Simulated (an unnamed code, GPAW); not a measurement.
# Energy-loss spectra of SiS2 (model structure) at finite momentum

What would EELS show for SiS2 (model structure) at finite q? The cell was made here by substitution or stacking, whether or not such a phase is known. The cell is first relaxed with the unnamed code.

Calculated with GPAW 26.7.0; DFT, revPBE, plane-wave PAW (GPAW data sets), scalar-relativistic, RPA, finite momentum transfer.

Report form: the programs' logs are mostly left out.

### Step 1. Starting point

The cell holds 3 atoms: 2 S and 1 Si. Its edges and angles: a = 3.410 Å, b = 3.410 Å, c = 29.222 Å, α = 90.0°, β = 90.0°, γ = 120.0°. All Sn replaced by Si in a single layer of SnS2. Vacuum lies along c. The height across the vacuum is the one that the program set for its solve, not the one typed.

### Step 2. Relaxation

Spectra hang on bond lengths, so the cell is first brought to its minimum.

This step: DFT, revPBE, plane-wave PAW, default files, scalar-relativistic, relaxation (unnamed code).

input.yaml

```yaml
crystal:
  lattice:
    - [3.410427563, 0.0, 0.0]
    - [-1.7052137815, 2.9535169074, 0.0]
    - [0.0, 0.0, 18.92206428]
  atoms:
    - { symbol: S, position: [0.6666666667, 0.3333333333, 0.57163787] }
    - { symbol: S, position: [0.3333333333, 0.6666666667, 0.42836213] }
    - { symbol: Si, position: [0.0, 0.0, 0.5] }
  periodic: [true, true, false]
kpoints:
  mp_grid: { grid: [8, 8, 1] }
scf:
  occupations: { method: fermi_dirac, width: 0.05 }
hamiltonian:
  xc: revpbe
output:
  forces: true
  stress: true
relax:
  f_tol: 0.02
  max_steps: 50
  cell: {}
```

Started as:

```bash
$ dft run input.yaml --threads 1 --pin off --max-ram 4096MiB --backend cpu --events-out ev --progress --plain --runs-dir out
```

The job ended after 12 s (1 thread of Arm Neoverse V2, shared host; peak memory 0.42 GiB).

With the open boundary the program solves in a cell lengthened to 29.2 Å along the normal; volumes below are of that cell.

Step by step:

| step | energy less that of the first step (eV) | largest force component (eV/Å) | volume (Å³) |
| --- | --- | --- | --- |
| 1 | 0.0000 | 0.6762 | 294.35 |
| 2 | -0.0755 | 0.1278 | 286.18 |
| 3 | -0.0866 | 0.0690 | 276.02 |
| 4 | -0.0892 | 0.0216 | 279.20 |
| 5 | -0.0892 | 0.0002 | 279.02 |
| 6* | -0.0890 | 0.0002 | 279.02 |

Relaxation steps marked * repeat the geometry before them on a plane-wave basis chosen anew for their cell, so energy and pressure can jump there.

Forces are held to the 12 operations that the run works with; a distortion that breaks them can't arise in this run.

| cell as run | before | after | change |
| --- | --- | --- | --- |
| a (Å) | 3.410 | 3.320 | -2.6 % |
| b (Å) | 3.410 | 3.320 | -2.6 % |

The atoms that moved most (Å, along periodic axes as changes of fractional coordinates times the final cell, across vacuum about the mean position):

| atom | dx | dy | dz | length |
| --- | --- | --- | --- | --- |
| S1 | 0.000 | 0.000 | -0.030 | 0.030 |
| S2 | 0.000 | 0.000 | 0.030 | 0.030 |

The relaxed structure:

```xyz
3
Lattice="3.3205 0.0000 0.0000 -1.6602 2.8756 0.0000 0.0000 0.0000 29.2221" Properties=species:S:1:pos:R:3
S     1.6602    0.9585   10.7861
S     0.0000    1.9171    8.1360
Si    0.0000    0.0000    9.4610
```

The relaxation ends with a largest force component of 1.9e-4 eV/Å.

### Step 3. Ground state

First the ground state: is it a metal or has it a gap?

This step: DFT, revPBE, plane-wave PAW (GPAW data sets), scalar-relativistic, ground state (GPAW 26.7.0).

The cell differs from the one that the last finished run ended in (c 29.222 → 18.922 Å).

gs.py

```python
from ase import Atoms
from ase.dft.bandgap import bandgap
from gpaw import GPAW, PW, FermiDirac

atoms = Atoms(['S', 'S', 'Si'],
              cell=[[3.320467096608, 0.000000000000, 0.000000000000],
                    [-1.660233548304, 2.875608858093, 0.000000000000],
                    [0.000000000000, 0.000000000000, 18.922064280000]],
              scaled_positions=[[0.666666666667, 0.333333333333, 0.570026671000],
                                [0.333333333333, 0.666666666667, 0.429973329000],
                                [0.000000000000, 0.000000000000, 0.500000000000]],
              pbc=[True, True, False])
atoms.calc = GPAW(mode=PW(400), xc='revPBE', kpts={'size': (8, 8, 1), 'gamma': True},
                  occupations=FermiDirac(0.05), maxiter=150, txt='gs.txt')
print('energy (eV)', atoms.get_potential_energy())
print('Fermi level (eV)', atoms.calc.get_fermi_level())
print('valence electrons', atoms.calc.get_number_of_electrons())
print('gap (eV)', bandgap(atoms.calc, output=None)[0])
print('direct gap (eV)', bandgap(atoms.calc, direct=True, output=None)[0])
atoms.calc.write('gs.gpw')
```

Started as:

```bash
$ OMP_NUM_THREADS=1 python gs.py
```

Numbers from this step:

| Quantity | Value |
| --- | --- |
| energy | -14.38 eV |
| Fermi energy | -2.154 eV |
| gap on the k-mesh | 1.464 eV |
| direct gap on the mesh | 2.027 eV |
| electrons | 16 |

There is a gap, 1.46 eV on this mesh (points off the mesh can give less).

### Step 4. Bands for the response

The response needs many more empty bands than the density does.

This step: DFT, revPBE, plane-wave PAW (GPAW data sets), scalar-relativistic, bands at fixed density (GPAW 26.7.0).

nscf.py

```python
from ase.dft.bandgap import bandgap
from gpaw import GPAW, FermiDirac

calc = GPAW('gs.gpw').fixed_density(kpts={'size': (24, 24, 1), 'gamma': True}, nbands=48, convergence={'bands': 42},
                                    occupations=FermiDirac(0.001), txt='nscf.txt')
print('gap (eV)', bandgap(calc, output=None)[0])
print('direct gap (eV)', bandgap(calc, direct=True, output=None)[0])
print('top band over the Fermi level (eV)', min(calc.get_eigenvalues(kpt=k)[41] for k in range(len(calc.get_ibz_k_points()))) - calc.get_fermi_level())
calc.write('full.gpw', mode='all')
```

Started as:

```bash
$ OMP_NUM_THREADS=1 python nscf.py
```

### Step 5. Loss at finite momentum

At finite momentum transfer the loss function −Im 1/ε shows plasmons and single-particle transitions.

This step: DFT, revPBE, plane-wave PAW (GPAW data sets), scalar-relativistic, RPA, finite momentum transfer (GPAW 26.7.0).

eels.py

```python
import numpy as np
from gpaw.response.df import DielectricFunction

df = DielectricFunction('full.gpw', frequencies={'type': 'nonlinear', 'domega0': 0.03, 'omega2': 8},
                        ecut=80,
                        eta=0.1,
                        nbands=42,
                        truncation='2D',
                        txt='df.txt')
for i, q_c in enumerate([[0.0833333333, 0.0000000000, 0.0000000000], [0.2500000000, 0.0000000000, 0.0000000000], [0.5000000000, 0.0000000000, 0.0000000000]]):
    df.get_eels_spectrum(xc='RPA', q_c=np.array(q_c), filename=f'eels_{i}.csv')
```

Started as:

```bash
$ OMP_NUM_THREADS=1 python eels.py
```

This step gave:

* centre of weight of the strongest loss peak in the window: 12.74 eV

The loss function −Im 1/ε(q,E) has structure finer than the step of the table below, so its rows give means over 1 eV, whole bins alone (the curve runs from 0 to 18.6 eV). Peaks (eV: height): q = 0.18 Å⁻¹ 11.0: 1.28, 11.9: 1.34; q = 1.09 Å⁻¹ 8.8: 0.113.

The momentum lies along (0.87, 0.50, 0.00); shown as far as the bands summed reach, 19 eV; for a sheet the height is as the program scales it. The loss function −Im 1/ε(q,E) by energy loss; means over each step:

| energy loss (eV) | q = 0.18 Å⁻¹ | q = 0.55 Å⁻¹ | q = 1.09 Å⁻¹ |
| --- | --- | --- | --- |
| 1 | 0.00127 | 4.7e-4 | 3.0e-4 |
| 2 | 0.00682 | 0.00228 | 0.00202 |
| 3 | 0.0254 | 0.0113 | 0.00674 |
| 4 | 0.0448 | 0.0233 | 0.0132 |
| 5 | 0.0869 | 0.0195 | 0.0159 |
| 6 | 0.134 | 0.0310 | 0.0195 |
| 7 | 0.257 | 0.0657 | 0.0522 |
| 8 | 0.309 | 0.0919 | 0.0765 |
| 9 | 0.426 | 0.162 | 0.101 |
| 10 | 0.750 | 0.218 | 0.103 |
| 11 | 1.17 | 0.230 | 0.0843 |
| 12 | 1.23 | 0.251 | 0.111 |
| 13 | 1.22 | 0.296 | 0.116 |
| 14 | 0.959 | 0.337 | 0.130 |
| 15 | 0.866 | 0.418 | 0.138 |
| 16 | 0.850 | 0.464 | 0.160 |
| 17 | 0.606 | 0.582 | 0.160 |
| 18 | 0.407 | 0.622 | 0.180 |

### Step 6. Results

| Property | Result |
| --- | --- |
| centre of weight of the strongest loss peak in the window (loss at finite momentum, q = 0.18 per Å) | 12.7 eV |

**Reading.** At q = 0.18 Å⁻¹ the loss function has distinct maxima near 10.9 eV, 12.0 eV, 12.9 eV and 15.8 eV. Heights and fine structure depend on the k-mesh and the broadening typed. The window ends at 19 eV, and stronger loss can lie above it. Excitons are missing, and the revPBE gap sets the onset of loss too low as a rule.

[Machine, clock and banner lines and Python warnings are left out of the logs.]

[Logs are printed without paths, hosts, clocks, repeated set-up lines and the standing remarks that a program may print on its own settings, such as how far it seeks lower states.]

[Hosts, paths, dates, database ids (printed as entryN), source tags and the programs' standing remarks are cut or masked in the printed files.]
